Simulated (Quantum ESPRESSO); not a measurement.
# Angle-resolved view of monolayer T-SnSe2, strain -2 %, part 4 of 4

Wanted: the bands by layer, the work function or ionisation potential, and valence spectra of monolayer T-SnSe2, strain -2 %. Spin–orbit coupling is left out of the bands unless a step names it.

Quantum ESPRESSO 7.5; DFT, PBEsol, plane waves, ultrasoft GBRV pseudopotentials, scalar-relativistic.

So far, gap on the k-mesh (eV): step 3 (relaxation) 0.689; step 4 (self-consistent run) 0.667.

## Step 6: Bands by layer

The bands are solved at chosen points on the fixed potential, and their plane-wave coefficients give each state's share by layer.

Input file bands.in:

```
&control
  calculation = 'bands'
  prefix = 'pes'
  outdir = './tmp'
  pseudo_dir = './pp'
  verbosity = 'high'
/
&system
  ibrav = 0
  nat = 3
  ntyp = 2
  ecutwfc = 40.0
  ecutrho = 200.0
  occupations = 'smearing'
  nbnd = 21
  smearing = 'fd'
  degauss = 0.00147
/
&electrons
  conv_thr = 1.8e-08
  mixing_beta = 0.3
  electron_maxstep = 120
  mixing_mode = 'local-TF'
  diago_full_acc = .true.
/
ATOMIC_SPECIES
Se 78.9710 se_pbesol_v1.uspp.F.UPF
Sn 118.7100 sn_pbesol_v1.4.uspp.F.UPF
CELL_PARAMETERS angstrom
 3.734779800 0.000000000 0.000000000
 -1.867389900 3.234412680 0.000000000
 0.000000000 0.000000000 18.055725740
ATOMIC_POSITIONS crystal
Se 0.333333330 0.666666670 0.588829570
Sn 0.000000000 0.000000000 0.500000000
Se 0.666666670 0.333333330 0.411170430
K_POINTS crystal
48
 0.33333333 0.33333333 0.00000000 1
 0.31666667 0.31666667 0.00000000 1
 0.30000000 0.30000000 0.00000000 1
 0.28333333 0.28333333 0.00000000 1
 0.26666667 0.26666667 0.00000000 1
 0.25000000 0.25000000 0.00000000 1
 ! [... 40 more points ...]
 0.36666667 0.26666667 0.00000000 1
 0.35000000 0.30000000 0.00000000 1
```

Started as:

```bash
$ OMP_NUM_THREADS=1 mpirun -n 4 pw.x -nk 4 -in bands.in > bands.out
```

Output:

```text
[banner, memory and clock lines left out]
Program PWSCF v.7.5 starts

          URL

     Atomic positions and unit cell read from directory:
     ./tmp/pes.save/

     Message from routine setup:
     using ibrav=0 with symmetry is DISCOURAGED, use correct ibrav instead

     G-vector sticks info

     bravais-lattice index     =            0
     lattice parameter (alat)  =       7.0577  a.u.
     unit-cell volume          =    1471.8786 (a.u.)^3
     number of atoms/cell      =            3
     number of atomic types    =            2
     number of electrons       =        26.00
     number of Kohn-Sham states=           21
     kinetic-energy cutoff     =      40.0000  Ry
     charge density cutoff     =     200.0000  Ry
     Exchange-correlation= SLA  PW   PSX  PSC
                           (   1   4  10   8   0   0   0)

     celldm(1)=   7.057711  celldm(2)=   0.000000  celldm(3)=   0.000000
     celldm(4)=   0.000000  celldm(5)=   0.000000  celldm(6)=   0.000000

     crystal axes: (cart. coord. in units of alat)
               a(1) = (   1.000000   0.000000   0.000000 )
               a(2) = (  -0.500000   0.866025   0.000000 )
               a(3) = (   0.000000   0.000000   4.834482 )

     reciprocal axes: (cart. coord. in units 2 pi/alat)
               b(1) = (  1.000000  0.577351 -0.000000 )
               b(2) = (  0.000000  1.154701  0.000000 )
               b(3) = (  0.000000 -0.000000  0.206847 )

     PseudoPot. # 1 for Se read from file:
     ./pp/se_pbesol_v1.uspp.F.UPF
     Pseudo is Ultrasoft + core correction, Zval =  6.0
     Generated by new atomic code, or converted to UPF format
     Using radial grid of  877 points,  6 beta functions with:
                l(1) =   0
                l(2) =   0
                l(3) =   1
                l(4) =   1
                l(5) =   2
                l(6) =   2
     Q(r) pseudized with  8 coefficients,  rinner =    1.300   1.300   1.300
                                                       1.300   1.300

     PseudoPot. # 2 for Sn read from file:
     ./pp/sn_pbesol_v1.4.uspp.F.UPF
     Pseudo is Ultrasoft + core correction, Zval = 14.0
     Generated by new atomic code, or converted to UPF format
     Using radial grid of  891 points,  6 beta functions with:
                l(1) =   0
                l(2) =   0
                l(3) =   1
                l(4) =   1
                l(5) =   2
                l(6) =   2
     Q(r) pseudized with  8 coefficients,  rinner =    1.350   1.350   1.350
                                                       1.350   1.350

     atomic species   valence    mass     pseudopotential
     Se                6.00    78.97100     Se( 1.00)
     Sn               14.00   118.71000     Sn( 1.00)

     12 Sym. Ops., with inversion, found

                                    s                        frac. trans.

      isym =  1     identity

 cryst.   s( 1) = (     1          0          0      )
                  (     0          1          0      )
                  (     0          0          1      )

 cart.    s( 1) = (  1.0000000 -0.0000000  0.0000000 )
                  (  0.0000000  1.0000000  0.0000000 )
                  (  0.0000000  0.0000000  1.0000000 )

      isym =  2     180 deg rotation - cart. axis [1,0,0]

 cryst.   s( 2) = (     1          0          0      )
                  (    -1         -1          0      )
                  (     0          0         -1      )

 cart.    s( 2) = (  1.0000000  0.0000000  0.0000000 )
                  (  0.0000000 -1.0000000  0.0000000 )
                  (  0.0000000  0.0000000 -1.0000000 )

      isym =  3     120 deg rotation - cryst. axis [0,0,1]

 cryst.   s( 3) = (     0          1          0      )
                  (    -1         -1          0      )
                  (     0          0          1      )

 cart.    s( 3) = ( -0.5000000 -0.8660258  0.0000000 )
[...]
isym =  4     120 deg rotation - cryst. axis [0,0,-1]

 cryst.   s( 4) = (    -1         -1          0      )
[...]
cart.    s( 4) = ( -0.5000000  0.8660258  0.0000000 )
[...]
isym =  5     180 deg rotation - cryst. axis [0,1,0]

 cryst.   s( 5) = (    -1         -1          0      )
[...]
cart.    s( 5) = ( -0.5000000 -0.8660258  0.0000000 )
[...]
isym =  6     180 deg rotation - cryst. axis [1,1,0]

 cryst.   s( 6) = (     0          1          0      )
[...]
cart.    s( 6) = ( -0.5000000  0.8660258  0.0000000 )
[...]
isym =  7     inversion

 cryst.   s( 7) = (    -1          0          0      )
[...]
cart.    s( 7) = ( -1.0000000  0.0000000  0.0000000 )
[...]
isym =  8     inv. 180 deg rotation - cart. axis [1,0,0]

 cryst.   s( 8) = (    -1          0          0      )
[...]
cart.    s( 8) = ( -1.0000000 -0.0000000  0.0000000 )
[...]
isym =  9     inv. 120 deg rotation - cryst. axis [0,0,1]

 cryst.   s( 9) = (     0         -1          0      )
[...]
cart.    s( 9) = (  0.5000000  0.8660258  0.0000000 )
[...]
isym = 10     inv. 120 deg rotation - cryst. axis [0,0,-1]

 cryst.   s(10) = (     1          1          0      )
[...]
number of k points=    48  Fermi-Dirac smearing, width (Ry)=  0.0015
                       cart. coord. in units 2pi/alat
        k(    1) = (   0.3333333   0.5773505   0.0000000), wk =   0.0416667
        k(    2) = (   0.3166667   0.5484830   0.0000000), wk =   0.0416667
        k(    3) = (   0.3000000   0.5196155   0.0000000), wk =   0.0416667
        k(    4) = (   0.2833333   0.4907480   0.0000000), wk =   0.0416667
        k(    5) = (   0.2666667   0.4618804   0.0000000), wk =   0.0416667
        k(    6) = (   0.2500000   0.4330129   0.0000000), wk =   0.0416667
        k(    7) = (   0.2333333   0.4041454   0.0000000), wk =   0.0416667
        k(    8) = (   0.2166667   0.3752779   0.0000000), wk =   0.0416667
        k(    9) = (   0.2000000   0.3464103   0.0000000), wk =   0.0416667
        k(   10) = (   0.1833333   0.3175428   0.0000000), wk =   0.0416667
[...]
cryst. coord.
[...]
k(   44) = (   0.4166667   0.1666667   0.0000000), wk =   0.0416667
        k(   45) = (   0.4000000   0.2000000   0.0000000), wk =   0.0416667
        k(   46) = (   0.3833333   0.2333333   0.0000000), wk =   0.0416667
        k(   47) = (   0.3666667   0.2666667   0.0000000), wk =   0.0416667
        k(   48) = (   0.3500000   0.3000000   0.0000000), wk =   0.0416667

     Dense  grid:    70293 G-vectors     FFT dimensions: (  32,  32, 160)

     Smooth grid:    50363 G-vectors     FFT dimensions: (  30,  30, 144)

     Dynamical RAM for                 wfc:       2.01 MB

     Dynamical RAM for     wfc (w. buffer):       2.01 MB

     Dynamical RAM for           str. fact:       2.15 MB

     Dynamical RAM for           local pot:       0.00 MB

     Dynamical RAM for          nlocal pot:       5.18 MB

     Dynamical RAM for                qrad:       2.27 MB

     Dynamical RAM for          rho,v,vnew:       6.97 MB

     Dynamical RAM for           G-vectors:       4.41 MB

     Dynamical RAM for          h,s,v(r/c):       0.08 MB

     Dynamical RAM for          <psi|beta>:       0.02 MB

     Dynamical RAM for                 psi:       4.03 MB

     Dynamical RAM for                hpsi:       4.03 MB

     Dynamical RAM for                spsi:       4.03 MB

     Dynamical RAM for      wfcinit/wfcrot:       4.04 MB

     Dynamical RAM for           addusdens:      51.22 MB

     The potential is recalculated from file :
     ./tmp/pes.save/charge-density

     negative rho (up, down):  3.028E-04 0.000E+00
     Starting wfcs are   17 randomized atomic wfcs +    4 random wfcs

     Band Structure Calculation
     Davidson diagonalization with overlap

     Computing kpt #:     1  of    12 on this pool

     Computing kpt #:     2  of    12 on this pool

     Computing kpt #:     3  of    12 on this pool

     Computing kpt #:     4  of    12 on this pool

     Computing kpt #:     5  of    12 on this pool

     Computing kpt #:     6  of    12 on this pool

     Computing kpt #:     7  of    12 on this pool

     Computing kpt #:     8  of    12 on this pool

     Computing kpt #:     9  of    12 on this pool

     Computing kpt #:    10  of    12 on this pool

     Computing kpt #:    11  of    12 on this pool

     Computing kpt #:    12  of    12 on this pool

     ethr =  6.92E-11,  avg # of iterations = 70.1

     End of band structure calculation

          k = 0.3333 0.5774 0.0000 (  6333 PWs)   bands (ev):

   -22.6569 -22.6569 -22.5829 -22.5829 -22.5527 -13.2625 -13.2625  -8.8236
    -5.4271  -5.4270  -5.0742  -2.5491  -2.5491   0.2732   3.6039   3.6039
     5.1855   6.8198   7.3767   7.3767   7.4323

          k = 0.3167 0.5485 0.0000 (  6337 PWs)   bands (ev):

   -22.6627 -22.6510 -22.5862 -22.5799 -22.5525 -13.3250 -13.2156  -8.8137
    -5.4807  -5.4165  -4.9876  -2.6328  -2.4671   0.2795   3.5158   3.6846
     5.1701   6.7159   7.1965   7.3711   7.4686

          k = 0.3000 0.5196 0.0000 (  6335 PWs)   bands (ev):

   -22.6677 -22.6455 -22.5892 -22.5778 -22.5520 -13.4102 -13.1801  -8.7800
    -5.5743  -5.3687  -4.8123  -2.7251  -2.3802   0.3019   3.4090   3.7724
     5.1318   6.5362   6.9346   7.1894   7.4580

          k = 0.2833 0.4907 0.0000 (  6327 PWs)   bands (ev):

   -22.6717 -22.6405 -22.5918 -22.5767 -22.5514 -13.5173 -13.1586  -8.7187
    -5.6429  -5.2921  -4.6081  -2.8158  -2.2960   0.3418   3.3009   3.8564
     5.0723   6.3534   6.6394   6.9391   7.3818

          k = 0.2667 0.4619 0.0000 (  6323 PWs)   bands (ev):

   -22.6747 -22.6360 -22.5940 -22.5765 -22.5509 -13.6439 -13.1532  -8.6290
    -5.6695  -5.1960  -4.3902  -2.8931  -2.2213   0.3969   3.2075   3.9253
     4.9893   6.1867   6.3391   6.6840   7.2053

          k = 0.2500 0.4330 0.0000 (  6309 PWs)   bands (ev):

[...]
4.8837   6.0403   6.0515   6.4520   6.9498

          k = 0.2333 0.4041 0.0000 (  6295 PWs)   bands (ev):

[...]
4.7594   5.7892   5.9071   6.2622   6.6706

          k = 0.2167 0.3753 0.0000 (  6291 PWs)   bands (ev):

[...]
4.6214   5.5621   5.7676   6.1356   6.3963

          k = 0.2000 0.3464 0.0000 (  6277 PWs)   bands (ev):

[...]
4.4759   5.3767   5.6052   6.0842   6.1403

          k = 0.1833 0.3175 0.0000 (  6279 PWs)   bands (ev):

[...]
4.3325   5.2327   5.4235   5.9133   6.0966

[...]
k = 0.4167 0.4330 0.0000 (  6301 PWs)   bands (ev):

[...]
4.2229   4.7577   7.2989   7.3718   7.5922

          k = 0.4000 0.4619 0.0000 (  6309 PWs)   bands (ev):

[...]
4.5501   5.1683   7.3463   7.4233   7.4851

          k = 0.3833 0.4907 0.0000 (  6315 PWs)   bands (ev):

[...]
-5.7756  -5.1738  -4.6236  -2.6712  -2.3999   0.2499   3.5145   3.6566
     4.8489   5.6450   7.2821   7.4447   7.5049

          k = 0.3667 0.5196 0.0000 (  6319 PWs)   bands (ev):

   -22.6695 -22.6440 -22.5907 -22.5758 -22.5522 -13.3768 -13.1992  -8.7985
    -5.6398  -5.3091  -4.8141  -2.6624  -2.4312   0.2747   3.5077   3.6765
     5.0580   6.1571   7.2569   7.4144   7.5363

          k = 0.3500 0.5485 0.0000 (  6337 PWs)   bands (ev):

   -22.6631 -22.6506 -22.5866 -22.5794 -22.5525 -13.3173 -13.2215  -8.8161
    -5.5052  -5.3929  -4.9876  -2.6176  -2.4808   0.2761   3.5412   3.6594
     5.1605   6.6229   7.3167   7.3516   7.5097

     XML data file, pseudopotentials, collected wavefunctions

                                        0.00s GPU  (     861 calls)
```

Elapsed: 40 s, on 4 MPI ranks of Arm Neoverse V2, shared host; 2.6 min of CPU time.

A(k,E), total over k along the path and E. Zero: valence-band maximum.

Ten even steps from '0' (0.03 eV⁻¹) to '9' (4.28 eV⁻¹), each cell a mean:
```
543223552135654520012332225555
000111115642122112232221320000
000000000131013321000111000000
000000000002320000000000000000
000000123310001220000000000000
122332100023232012100000000111
110000000000100000131000013211
000000000000000000002332310000
000000000012222210000000000000
000001114667984222333333200000
433323553145246621233333465434
333333333673335585310000001333
000023103300000213333211000000
000220043000000021233455642000
023113520000000002100000024320
643333100000000000210000001346
443320000000000000013100001334
000000000000000000000233332000
000000000000000000000000000000
000000123333333332100000000000
000013200000000000132000000000
223310000000000000001332222222
```
Columns: k along the path (Å⁻¹) from 0 to 2.65; rows upwards: E (eV) from -7.36 to 5.06.

A(k,E), top over k along the path and E. Zero: valence-band maximum.

Ten even steps from '0' (0.01 eV⁻¹) to '9' (1.40 eV⁻¹), each cell a mean:
```
432112441123332310002222224444
000111013421011101222111210000
000000000021002211000111000000
000000000001210000000000000000
000000122210000210000000000000
222332100012121012100000000112
110000000000000000121000013211
000000000000000000001222210000
000000000012322211000000000000
000001114667984223333333200000
433323563134245521233333466444
333333333663335575210000001333
000013103300000213322211000000
000220033000000020233344541000
023112420000000002000000013320
532223100000000000210000000245
333220000000000000012100001233
000000000000000000000122221000
000000000000000000000000000000
000000012222222222100000000000
000011100000000000111000000000
011100000000000000000111111100
```
Columns: k along the path (Å⁻¹) from 0 to 2.65; rows upwards: E (eV) from -7.36 to 5.06.

A(k,E), middle over k along the path and E. Zero: valence-band maximum.

Values in eV⁻¹, 12 rows by 16 columns, each cell a mean:
```
0.34 0.27 0.28 0.39 0.38 0.47 0.57 0.53 0.26 0.10 0.14 0.17 0.15 0.19 0.37 0.37
0.01 0.02 0.02 0.02 0.04 0.12 0.12 0.13 0.16 0.10 0.06 0.07 0.07 0.02 0.01 0.01
0.02 0.03 0.10 0.14 0.14 0.11 0.05 0.08 0.14 0.08 0.01 0.01 0.01 0.01 0.01 0.02
0.14 0.12 0.06 0.02 0.01 0.02 0.10 0.06 0.01 0.10 0.16 0.06 0.02 0.10 0.14 0.14
0.01 0.01 0.01 0.01 0.01 0.03 0.07 0.05 0.03 0.02 0.02 0.13 0.15 0.06 0.01 0.01
0.09 0.07 0.06 0.08 0.10 0.15 0.21 0.21 0.11 0.06 0.09 0.10 0.10 0.10 0.09 0.09
0.07 0.06 0.08 0.10 0.16 0.20 0.07 0.11 0.20 0.20 0.15 0.08 0.05 0.03 0.05 0.07
0.02 0.09 0.09 0.21 0.17 0.01 0.01 0.01 0.08 0.10 0.11 0.23 0.29 0.30 0.13 0.02
0.37 0.30 0.30 0.11 0.01 0.00 0.00 0.00 0.01 0.09 0.13 0.02 0.02 0.03 0.20 0.36
0.04 0.06 0.02 0.01 0.01 0.01 0.01 0.01 0.01 0.01 0.04 0.13 0.13 0.13 0.12 0.05
0.01 0.01 0.02 0.15 0.23 0.24 0.23 0.23 0.23 0.21 0.05 0.01 0.01 0.01 0.01 0.01
0.19 0.24 0.24 0.11 0.02 0.02 0.02 0.02 0.02 0.05 0.20 0.23 0.21 0.21 0.21 0.18
```
Columns: k along the path (Å⁻¹) from 0 to 2.65; rows upwards: E (eV) from -7.36 to 5.06.

Peaks of A(k,E) at the labelled points: for each region the eleven nearest the zero at most, each over 6 % of that point's highest, and the highest may be left out; weight and spread sum the levels within three half widths or 0.3 eV, so near peaks share levels. Peaks of the spectral function, the first 40 of 61 rows:

| point | weight on | E (eV) | A (1/eV) | weight near the peak | rms spread of levels (eV) |
| --- | --- | --- | --- | --- | --- |
| K | total | -4 | 6.607 | 2 | 0 |
| K | total | -3.66 | 3.67 | 1 | 0 |
| K | total | -1.12 | 6.357 | 2 | 0 |
| K | total | 1.7 | 3.194 | 1 | 0 |
| K | total | 5.02 | 6.347 | 2 | 0 |
| K | top | -4 | 1.682 | 0.504 | 0 |
| K | top | -3.66 | 1.15 | 0.323 | 0 |
| K | top | -1.12 | 2.15 | 0.677 | 0 |
| K | top | 1.7 | 1.132 | 0.355 | 0 |
| K | top | 5.02 | 1.664 | 0.524 | 0 |
| K | middle | -4 | 1.379 | 0.431 | 0 |
| K | middle | -1.12 | 0.559 | 0.175 | 0 |
| K | middle | 1.7 | 0.535 | 0.168 | 0 |
| K | middle | 5.02 | 1.745 | 0.55 | 0 |
| Γ | total | -5.98 | 3.191 | 1 | 0 |
| Γ | total | -1.52 | 3.269 | 1 | 0 |
| Γ | total | -0.46 | 6.725 | 2 | 0 |
| Γ | total | -0.06 | 6.758 | 2 | 0 |
| Γ | total | 1.74 | 3.241 | 1 | 0 |
| Γ | total | 3.14 | 3.242 | 1 | 0 |
| Γ | total | 4.68 | 6.498 | 2 | 0 |
| Γ | top | -5.98 | 0.873 | 0.273 | 0 |
| Γ | top | -1.52 | 1.023 | 0.313 | 0 |
| Γ | top | -0.46 | 2.102 | 0.621 | 0 |
| Γ | top | -0.06 | 2.348 | 0.7 | 0 |
| Γ | top | 1.74 | 0.768 | 0.236 | 0 |
| Γ | top | 3.14 | 0.71 | 0.219 | 0 |
| Γ | top | 4.68 | 1.089 | 0.331 | 0 |
| Γ | middle | -5.98 | 0.884 | 0.278 | 0 |
| Γ | middle | -1.52 | 0.244 | 0.074 | 0 |
| Γ | middle | -0.46 | 0.61 | 0.186 | 0 |
| Γ | middle | -0.06 | 0.369 | 0.104 | 0 |
| Γ | middle | 1.74 | 0.445 | 0.138 | 0 |
| Γ | middle | 3.14 | 0.405 | 0.124 | 0 |
| Γ | middle | 4.68 | 2.171 | 0.68 | 0 |
| M | total | -7.3 | 3.181 | 1 | 0 |
| M | total | -4.84 | 3.204 | 1 | 0 |
| M | total | -2.66 | 3.512 | 1 | 0 |
| M | total | -2.36 | 3.512 | 1 | 0 |
| M | total | -1 | 3.324 | 1 | 0 |

States with weight above 0.08 nearest the zero at K of the zone, within the window kept, -7.4 to 5.2 eV (levels that the program groups as degenerate share a row):

| E (eV) | weight, total | weight, top | weight, middle |
| --- | --- | --- | --- |
| -7.40 | 1.00 | 0.13 | 0.33 |
| -4.00 | 2.00 | 0.50 | 0.43 |
| -3.65 | 1.00 | 0.32 | 0.03 |
| -1.12 | 2.00 | 0.68 | 0.17 |
| 1.70 | 1.00 | 0.35 | 0.17 |
| 5.03 | 2.00 | 0.52 | 0.55 |

States with weight above 0.08 nearest the zero at Γ of the zone, within the window kept, -7.4 to 5.2 eV (levels that the program groups as degenerate share a row):

| E (eV) | weight, total | weight, top | weight, middle |
| --- | --- | --- | --- |
| -5.98 | 1.00 | 0.27 | 0.28 |
| -1.51 | 1.00 | 0.31 | 0.07 |
| -0.47 | 2.00 | 0.62 | 0.19 |
| -0.06 | 2.00 | 0.70 | 0.10 |
| 1.74 | 1.00 | 0.24 | 0.14 |
| 3.15 | 1.00 | 0.22 | 0.12 |
| 4.68 | 2.00 | 0.33 | 0.68 |

States with weight above 0.08 nearest the zero at M of the zone, within the window kept, -7.4 to 5.2 eV (levels that the program groups as degenerate share a row):

| E (eV) | weight, total | weight, top | weight, middle |
| --- | --- | --- | --- |
| -7.30 | 1.00 | 0.17 | 0.29 |
| -4.83 | 1.00 | 0.27 | 0.15 |
| -2.66 | 1.00 | 0.30 | 0.18 |
| -2.35 | 1.00 | 0.25 | 0.18 |
| -0.99 | 1.00 | 0.33 | 0.10 |
| -0.43 | 1.00 | 0.38 | 0.01 |
| 0.67 | 1.00 | 0.28 | 0.19 |
| 3.97 | 1.00 | 0.26 | 0.10 |
| 5.09 | 1.00 | 0.32 | 0.15 |

## Step 7: What came out

```yaml
ionisation_potential: 5.81 eV
electron_affinity_kohn_sham: 5.14 eV
```

**Reading.** The valence top of monolayer T-SnSe2, strain -2 % lies 5.81 eV below the vacuum and the lowest empty level 5.14 eV. The gap on the path is indirect, from a point between Γ and M to M. The strain counts from the parent's lattice, not from this functional's own. Spin–orbit coupling is left out, which matters for the heavy atoms here. The affinity uses the Kohn–Sham gap, which is too small, so the true affinity is lower and the true ionisation potential usually higher.

[Logs are printed without paths, hosts, clocks, repeated set-up lines and the standing remarks that a program may print on its own settings, such as how far it seeks lower states.]

[Hosts, paths, dates, database ids (printed as entryN), source tags and the programs' standing remarks are cut or masked in the printed files.]

[Maps of the electrostatic potential energy from the unnamed code leave out the sawtooth potential of an applied field or a dipole correction, so their vacuum need not be flat; work functions include it.]
